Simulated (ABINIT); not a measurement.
# Beyond one shot: CsBr (Pm-3m)

Aim: iterate the self-energy on CsBr (Pm-3m) and follow the gap from cycle to cycle.

Main program and level: ABINIT 10.8.3; PBE and many-body steps on it, plane waves.

The database entry behind the starting cell differs from later determinations by our own check (0.1 to 0.3 % short, probably kX units), so it need not match the best structure at ambient conditions.

## (1) Starting point

The structure is cubic, space group Pm-3m (No. 221). The conventional cell has a = 4.286 Å, b = 4.286 Å, c = 4.286 Å, α = 90.00°, β = 90.00°, γ = 90.00°. Cs has 8 Br at 3.71 Å nearest. Br has 8 Cs at 3.71 Å nearest. Farther neighbours and most contacts between anions are not listed.

The cell and positions come from the Crystallography Open Database and are kept as given unless a step says otherwise. Spin-orbit coupling is left out unless a step names it.

## (2) Empty states on the mesh, 2×2×2 mesh, 68 bands

This step: ABINIT 10.8.3; DFT, PBE, plane waves, norm-conserving pseudopotentials.

The sums over transitions need many empty states on a uniform mesh; this step solves for them.

Contents of run.abi:

```
acell 3*1.0 Angstrom
rprim 
  4.286000000000 0.000000000000 0.000000000000
  0.000000000000 4.286000000000 0.000000000000
  0.000000000000 0.000000000000 4.286000000000
ntypat 2
znucl 55 35
natom 2
typat 1 2
xred 
  0.000000000000 0.000000000000 0.000000000000
  0.500000000000 0.500000000000 0.500000000000
pp_dirpath "pseudos"
pseudos "Cs.upf, Br.upf"
ecut 19
ngkpt 2 2 2
nshiftk 1
shiftk 0 0 0
kptopt 1
chksymbreak 0
irdden 1
istwfk *1
nband 68
prtvol 0
optdriver 6
gwr_task "HDIAGO"
paral_kgb 0
occopt 1
indata_prefix "in"
outdata_prefix "out"
tmpdata_prefix "tmp"
```

The run is started by

```console
$ OMP_NUM_THREADS=1 mpirun -n 4 abinit run.abi > log
```

The log of the run:

```text
.Version 10.8.3 of ABINIT. v10.8.2 released Aug 2026.

 Symmetries : space group Pm -3 m (#221); Bravais cP (primitive cubic)
[... echo of the input left out ...]
== DATASET  1 ==================================================================
-   mpi_nproc: 4, omp_nthreads: 1 (-1 if OMP is not activated)

--- !DatasetInfo
iteration_state: {dtset: 1, }
dimensions: {natom: 2, nkpt: 4, mband: 68, nsppol: 1, nspinor: 1, nspden: 1, mpw: 2176, }
cutoff_energies: {ecut:  19.0, pawecutdg:  -1.0, }
[...]
Direct band gap semiconductor
 Fundamental gap:     4.527 (eV)
   VBM:     1.366 (eV) at k: [ 0.0000E+00,  0.0000E+00,  0.0000E+00]
   CBM:     5.892 (eV) at k: [ 0.0000E+00,  0.0000E+00,  0.0000E+00]
 Direct gap:         4.527 (eV) at k: [ 0.0000E+00,  0.0000E+00,  0.0000E+00]

== END DATASET(S) ==============================================================
================================================================================

 -outvars: echo values of variables after computation  --------
           etotal      0.0000000000E+00
            nband          68
             nkpt           4
          spgroup         221
 [... the other variables as echoed above ...]

 Calculation completed.
```

The job ended after 16 s (4 MPI ranks of Arm Neoverse N1, shared host; peak memory 1.2 GiB; 64 s of CPU time).

This step gave:

```
gap                                                           : 4.527 eV
k of the valence top                                          : 0, 0, 0
k of the conduction bottom                                    : 0, 0, 0
least direct gap                                              : 4.527 eV
k points computed                                             : 4
lowest point of the top converged band, above the valence top : 37.75 eV
```

On this mesh the gap is 4.527 eV.

The density comes from a self-consistent run that is not shown.

## (3) Screening, 2×2×2 mesh, 60 bands, screening to 106.1 eV

The RPA dielectric matrix is built and inverted for each q.

This step: RPA screening on PBE, plane waves, norm-conserving pseudopotentials.

run.abi, as its differences from that of step 2:

```diff
@@ -20,10 +20,11 @@
 chksymbreak 0
-irdden 1
 istwfk *1
-nband 68
-prtvol 0
-optdriver 6
-gwr_task "HDIAGO"
-paral_kgb 0
 occopt 1
+irdwfk 1
+optdriver 3
+nband 60
+ecuteps 3.9
+inclvkb 2
+awtr 1
+symchi 1
 indata_prefix "in"
```

The log of the run:

```text
.Version 10.8.3 of ABINIT. v10.8.2 released Aug 2026.

 Symmetries : space group Pm -3 m (#221); Bravais cP (primitive cubic)
[... echo of the input left out ...]
== DATASET  1 ==================================================================
-   mpi_nproc: 4, omp_nthreads: 1 (-1 if OMP is not activated)

--- !DatasetInfo
iteration_state: {dtset: 1, }
dimensions: {natom: 2, nkpt: 4, mband: 60, nsppol: 1, nspinor: 1, nspden: 1, mpw: 2176, }
cutoff_energies: {ecut:  19.0, pawecutdg:  -1.0, }
electrons: {nelect:   1.60000000E+01, charge:   0.00000000E+00, occopt:   1.00000000E+00, tsmear:   1.00000000E-02, }

 SCREENING: Calculation of the susceptibility and dielectric matrices

 Based on a program developped by R.W. Godby, V. Olevano, G. Onida, and L. Reining.
 Incorporated in ABINIT by V. Olevano, G.-M. Rignanese, and M. Torrent.
.Using double precision arithmetic ; gwpc =  8

[... cell and pseudopotentials left out ...]
--------------------------------------------------------------------------------

 ==== K-mesh for the wavefunctions ====
 Number of points in the irreducible wedge :     4
[... list of points left out ...]
 Together with 48 symmetry operations and time-reversal symmetry
 yields     8 points in the full Brillouin Zone.

 ==== Q-mesh for the screening function ====
 Number of points in the irreducible wedge :     4
[... list of points left out ...]
 Together with 48 symmetry operations and time-reversal symmetry
 yields     8 points in the full Brillouin Zone.

 setmesh: FFT mesh size selected  =    24x   24x   24
          total number of points  =        13824

 vcoul_init : cutoff-mode = AUXILIARY_FUNCTION
 q-points for optical limit:   1
     1)      0.000010    0.000020    0.000030

- screening: taking advantage of time-reversal symmetry
- Maximum band index for partially occupied states nbvw = 8
- Remaining bands to be divided among processors   nbcw = 52
- Number of bands treated by each node ~13

 Number of electrons calculated from density =   16.0000; Expected =   16.0000
 average of density, n =  0.030114
 r_s =    1.9940
 omega_plasma =   16.7394 [eV]

 calculating chi0 at frequencies [eV] :
  1    0.000000E+00    0.000000E+00
  2    0.000000E+00    1.673937E+01

--------------------------------------------------------------------------------
  q-point number  1        q = ( 0.000000, 0.000000, 0.000000) [r.l.u.]
--------------------------------------------------------------------------------
[... chi0 elements left out ...]
 For q-point:  0.000010 0.000020 0.000030
  dielectric constant =   3.4688
  dielectric constant without local fields =   4.0697

  Average fulfillment of the sum rule on Im[epsilon] for q-point    1 :     71.08  [%]
[... wings left out ...]
  q-point number  2        q = ( 0.500000, 0.000000, 0.000000) [r.l.u.]
--------------------------------------------------------------------------------
[... chi0 elements left out ...]
  Average fulfillment of the sum rule on Im[epsilon] for q-point    2 :     83.75  [%]

 [... 2 further q-points ...]
```

Elapsed: 5.2 s, on 4 MPI ranks; peak memory 0.19 GiB.

This step gave:

```yaml
eps_infinity_with_local_fields_on_this_mesh_along_the_program_s_q_direction: 3.469
the_same_without_local_fields: 4.070
plasma_frequency: 16.74 eV
plane_waves_in_the_screening_matrix: 179
```

Local fields lower ε∞ by 15 %. On a Γ-centred mesh this coarse the value itself is usually too large, while a short band sum pulls it down.

## (4) G0W0

The self-energy is evaluated for the states that the input lists, and the levels follow from it, in one-shot runs by the linearised quasiparticle equation.

This step: G0W0 on PBE, plane waves, norm-conserving pseudopotentials.

run.abi, as its differences from that of step 3:

```diff
@@ -23,8 +23,15 @@
 irdwfk 1
-optdriver 3
+optdriver 4
 nband 60
+gwcalctyp 0
+ecutsigx 19
+symsigma 1
+nkptgw 1
+kptgw 
+  0.0000000000 0.0000000000 0.0000000000
+bdgw 
+  6 11
 ecuteps 3.9
-inclvkb 2
-awtr 1
-symchi 1
+irdscr 1
+ppmodel 1
 indata_prefix "in"
```

The log of the run:

```text
.Version 10.8.3 of ABINIT. v10.8.2 released Aug 2026.

 Symmetries : space group Pm -3 m (#221); Bravais cP (primitive cubic)
[... echo of the input left out ...]
== DATASET  1 ==================================================================
-   mpi_nproc: 4, omp_nthreads: 1 (-1 if OMP is not activated)

--- !DatasetInfo
iteration_state: {dtset: 1, }
dimensions: {natom: 2, nkpt: 4, mband: 60, nsppol: 1, nspinor: 1, nspden: 1, mpw: 2176, }
cutoff_energies: {ecut:  19.0, pawecutdg:  -1.0, }
electrons: {nelect:   1.60000000E+01, charge:   0.00000000E+00, occopt:   1.00000000E+00, tsmear:   1.00000000E-02, }

 SIGMA: Calculation of the GW corrections

 Based on a program developped by R.W. Godby, V. Olevano, G. Onida, and L. Reining.
 Incorporated in ABINIT by V. Olevano, G.-M. Rignanese, and M. Torrent.
.Using double precision arithmetic ; gwpc =  8

[... cell and pseudopotentials left out ...]
--------------------------------------------------------------------------------

 ==== K-mesh for the wavefunctions ====
 Number of points in the irreducible wedge :     4
[... list of points left out ...]
 Together with 48 symmetry operations and time-reversal symmetry
 yields     8 points in the full Brillouin Zone.

 ==== Q-mesh for screening function ====
 Number of points in the irreducible wedge :     4
[... list of points left out ...]
 Together with 48 symmetry operations and time-reversal symmetry
 yields     8 points in the full Brillouin Zone.

 vcoul_init : cutoff-mode = AUXILIARY_FUNCTION
 q-points for optical limit:   1
     1)      0.000010    0.000020    0.000030
 setmesh: FFT mesh size selected  =    32x   32x   32
          total number of points  =        32768

 Number of electrons calculated from density =   16.0000; Expected =   16.0000
 average of density, n =  0.030114
 r_s =    1.9940
 omega_plasma =   16.7394 [eV]

 === KS Band Gaps ===
  >>>> For spin  1
   Minimum direct gap =   4.5267 [eV], located at k-point      :   0.0000  0.0000  0.0000
   Fundamental gap    =   4.5267 [eV], Top of valence bands at :   0.0000  0.0000  0.0000
                                       Bottom of conduction at :   0.0000  0.0000  0.0000
 SIGMA fundamental parameters:
 PLASMON POLE MODEL  1
 number of plane-waves for SigmaX                 2103
 number of plane-waves for SigmaC and W            179
 number of plane-waves for wavefunctions          2103
 number of bands                                    60
 number of independent spin polarizations            1
 number of spinorial components                      1
 number of k-points in IBZ                           4
 number of q-points in IBZ                           4
 number of symmetry operations                      48
 number of k-points in BZ                            8
 number of q-points in BZ                            8
 number of frequencies for dSigma/dE                 9
 frequency step for dSigma/dE [eV]                0.25
 number of omega for Sigma on real axis              0
 max omega for Sigma on real axis  [eV]           0.00
 zcut for avoiding poles [eV]                     0.10

 EPSILON^-1 parameters (SCR file):
 dimension of the eps^-1 matrix on file            179
 dimension of the eps^-1 matrix used               179
 number of plane-waves for wavefunctions          2103
 number of bands                                    60
 number of q-points in IBZ                           4
 number of frequencies                               2
 number of real frequencies                          1
 number of imag frequencies                          1

 matrix elements of self-energy operator (all in [eV])

 Perturbative Calculation

--- !SelfEnergy_ee
iteration_state: {dtset: 1, }
kpoint     : [   0.000,    0.000,    0.000, ]
spin       : 1
KS_gap     :    4.527
QP_gap     :    6.234
Delta_QP_KS:    1.707
data: !SigmaeeData |
     Band     E0 <VxcDFT>   SigX SigC(E0)      Z dSigC/dE  Sig(E)    E-E0       E
        6   1.366 -12.789 -16.375   2.462   0.817  -0.224 -13.707  -0.918   0.448
        7   1.366 -12.789 -16.375   2.462   0.817  -0.224 -13.707  -0.918   0.448
        8   1.366 -12.789 -16.375   2.462   0.817  -0.224 -13.707  -0.918   0.448
        9   5.892  -7.224  -3.143  -3.154   0.850  -0.176  -6.435   0.789   6.681
       10   6.295  -7.280  -3.266  -3.016   0.844  -0.184  -6.437   0.843   7.138
       11   6.295  -7.280  -3.266  -3.016   0.844  -0.184  -6.437   0.843   7.138

== END DATASET(S) ==============================================================
================================================================================

 -outvars: echo values of variables after computation  --------
           etotal      0.0000000000E+00
            nband          60
             nkpt           4
          spgroup         221
 [... the other variables as echoed above ...]

 Calculation completed.
```

Elapsed: 4.6 s, on 4 MPI ranks; peak memory 0.19 GiB; 18 s of CPU time.

This step gave:

- G0W0 gap on the points computed: 6.233 eV
- starting gap on the mesh: 4.527 eV
- k of the valence top: 0, 0, 0
- k of the conduction bottom: 0, 0, 0
- Z at the valence top: 0.817
- Z at the conduction bottom: 0.85
- least direct G0W0 gap on the computed points: 6.233 eV

The gap on the mesh goes from 4.53 eV to 6.23 eV, a correction of +1.71 eV.

## (5) evGW0, cycle 1

This step: evGW0 on PBE, plane waves, norm-conserving pseudopotentials.

run.abi, as its differences from that of step 4:

```diff
@@ -25,10 +25,16 @@
 nband 60
-gwcalctyp 0
+gwcalctyp 10
 ecutsigx 19
 symsigma 1
-nkptgw 1
+nkptgw 4
 kptgw 
   0.0000000000 0.0000000000 0.0000000000
+  0.5000000000 0.0000000000 0.0000000000
+  0.5000000000 0.5000000000 0.0000000000
+  0.5000000000 0.5000000000 0.5000000000
 bdgw 
-  6 11
+  1 14
+  1 14
+  1 14
+  1 14
 ecuteps 3.9
```

The log of the run:

```text
.Version 10.8.3 of ABINIT. v10.8.2 released Aug 2026.

 Symmetries : space group Pm -3 m (#221); Bravais cP (primitive cubic)
[... echo of the input left out ...]
== DATASET  1 ==================================================================
-   mpi_nproc: 4, omp_nthreads: 1 (-1 if OMP is not activated)

--- !DatasetInfo
iteration_state: {dtset: 1, }
dimensions: {natom: 2, nkpt: 4, mband: 60, nsppol: 1, nspinor: 1, nspden: 1, mpw: 2176, }
cutoff_energies: {ecut:  19.0, pawecutdg:  -1.0, }
electrons: {nelect:   1.60000000E+01, charge:   0.00000000E+00, occopt:   1.00000000E+00, tsmear:   1.00000000E-02, }

 SIGMA: Calculation of the GW corrections

 Based on a program developped by R.W. Godby, V. Olevano, G. Onida, and L. Reining.
 Incorporated in ABINIT by V. Olevano, G.-M. Rignanese, and M. Torrent.
.Using double precision arithmetic ; gwpc =  8

[... cell and pseudopotentials left out ...]
--------------------------------------------------------------------------------

 ==== K-mesh for the wavefunctions ====
 Number of points in the irreducible wedge :     4
[... list of points left out ...]
 Together with 48 symmetry operations and time-reversal symmetry
 yields     8 points in the full Brillouin Zone.

 ==== Q-mesh for screening function ====
 Number of points in the irreducible wedge :     4
[... list of points left out ...]
 Together with 48 symmetry operations and time-reversal symmetry
 yields     8 points in the full Brillouin Zone.

 vcoul_init : cutoff-mode = AUXILIARY_FUNCTION
 q-points for optical limit:   1
     1)      0.000010    0.000020    0.000030
 setmesh: FFT mesh size selected  =    32x   32x   32
          total number of points  =        32768

 Number of electrons calculated from density =   16.0000; Expected =   16.0000
[...]
kpoint     : [   0.500,    0.500,    0.000, ]
spin       : 1
KS_gap     :    5.285
QP_gap     :    7.058
Delta_QP_KS:    1.774
data: !SigmaeeData |
     Band     E_DFT   <VxcDFT>   E(N-1)  <Hhartree>   SigX  SigC[E(N-1)]    Z     dSigC/dE  Sig[E(N)]  DeltaE  E(N)_pert E(N)_diago
[...]
--- !SelfEnergy_ee
iteration_state: {dtset: 1, }
kpoint     : [   0.500,    0.500,    0.500, ]
spin       : 1
KS_gap     :    9.514
QP_gap     :   12.066
Delta_QP_KS:    2.552
data: !SigmaeeData |
     Band     E_DFT   <VxcDFT>   E(N-1)  <Hhartree>   SigX  SigC[E(N-1)]    Z     dSigC/dE  Sig[E(N)]  DeltaE  E(N)_pert E(N)_diago
[...]
13    10.531    -8.008    10.531    18.540    -3.530    -3.305     0.860    -0.162    -6.998     1.010    11.541    11.705
       14    10.531    -8.008    10.531    18.540    -3.530    -3.305     0.860    -0.162    -6.998     1.010    11.541    11.705

 New Fermi energy :        1.297616E-01 Ha ,    3.530992E+00 eV
 New Exchange energy :    -5.252553E+00 Ha ,   -1.429292E+02 eV

 === QP Band Gaps ===
  >>>> For spin  1
   Minimum direct gap =   6.5778 [eV], located at k-point      :   0.0000  0.0000  0.0000
   Fundamental gap    =   6.5778 [eV], Top of valence bands at :   0.0000  0.0000  0.0000
                                       Bottom of conduction at :   0.0000  0.0000  0.0000

 writing QP data on file : out_QPS

 Convergence of QP corrections
 >>>>> For spin  1 <<<<<
.  kptgw no:  1; Maximum DeltaE = (   1.458   0.000) for band index: 14
.  kptgw no:  2; Maximum DeltaE = (   1.506  -0.219) for band index: 13
.  kptgw no:  3; Maximum DeltaE = (  -1.394  -0.001) for band index:  4
.  kptgw no:  4; Maximum DeltaE = (   1.370   0.001) for band index: 11

== END DATASET(S) ==============================================================
================================================================================

 -outvars: echo values of variables after computation  --------
           etotal      0.0000000000E+00
            nband          60
             nkpt           4
          spgroup         221
 [... the other variables as echoed above ...]

 Calculation completed.
```

It took 16 s on 4 MPI ranks; peak memory 0.42 GiB; 65 s of CPU time.

Numbers from this step:

| Quantity | Value |
| --- | --- |
| quasiparticle gap on the mesh | 6.578 eV |
| gap of the density functional on the mesh | 4.527 eV |
| k of the valence top | 0, 0, 0 |
| k of the conduction bottom | 0, 0, 0 |
| Z at the valence top | 0.817 |
| Z at the conduction bottom | 0.85 |
| least direct quasiparticle gap on the computed points | 6.578 eV |

Against G0W0 in ABINIT (2×2×2 mesh, 60 bands, screening to 106.1 eV, Godby-Needs plasmon pole), the gap moves by +0.345 eV. This first cycle still uses the starting levels; it takes the full correction, at all points of the mesh, and its linearised value is 6.233 eV.

## (6) evGW0, cycle 2

The corrected levels of the last cycle go back in.

run.abi, as its differences from that of step 5:

```diff
@@ -42,2 +42,3 @@
 ppmodel 1
+irdqps 1
 indata_prefix "in"
```

The log of the run:

```text
.Version 10.8.3 of ABINIT. v10.8.2 released Aug 2026.

 Symmetries : space group Pm -3 m (#221); Bravais cP (primitive cubic)
[... echo of the input left out ...]
== DATASET  1 ==================================================================
-   mpi_nproc: 4, omp_nthreads: 1 (-1 if OMP is not activated)

--- !DatasetInfo
iteration_state: {dtset: 1, }
dimensions: {natom: 2, nkpt: 4, mband: 60, nsppol: 1, nspinor: 1, nspden: 1, mpw: 2176, }
cutoff_energies: {ecut:  19.0, pawecutdg:  -1.0, }
[...]
.  kptgw no:  2; Maximum DeltaE = (   0.128  -0.156) for band index:  6
.  kptgw no:  3; Maximum DeltaE = (  -0.191   0.523) for band index:  1
.  kptgw no:  4; Maximum DeltaE = (  -0.602  -0.407) for band index:  2

== END DATASET(S) ==============================================================
================================================================================

 -outvars: echo values of variables after computation  --------
           etotal      0.0000000000E+00
            nband          60
             nkpt           4
          spgroup         221
 [... the other variables as echoed above ...]

 Calculation completed.
```

Run time: 16 s. Hardware: 4 MPI ranks; peak memory 0.42 GiB; 65 s of CPU time.

This step gave:

- quasiparticle gap on the mesh: 6.495 eV
- gap of the density functional on the mesh: 4.527 eV
- k of the valence top: 0, 0, 0
- k of the conduction bottom: 0, 0, 0
- least direct quasiparticle gap on the computed points: 6.495 eV

Against the cycle before, the gap moves by −0.083 eV.

(Part 1 of 3 ends here.)

[Paths, hosts, dates, memory and timing lines, banners, echoed tables and standing remarks are left out of the program output.]

[Logs are printed without paths, hosts, clocks, repeated set-up lines and the standing remarks that a program may print on its own settings, such as how far it seeks lower states.]

[Runs of the session that timed out or met a known fault of the program may be left out.]

[Hosts, paths, dates, database ids (printed as entryN), source tags and the programs' standing remarks are cut or masked in the printed files.]

[G0W0 gaps are taken among the corrected bands and points alone; a level outside them can change the order at an edge.]

[Where the unnamed code stands beside ABINIT at settings called matched, ABINIT's density can come from a denser mesh and the files from another edition; pairs whose starting gaps differed by over 0.03 eV were left out, so agreement reads better than it is.]
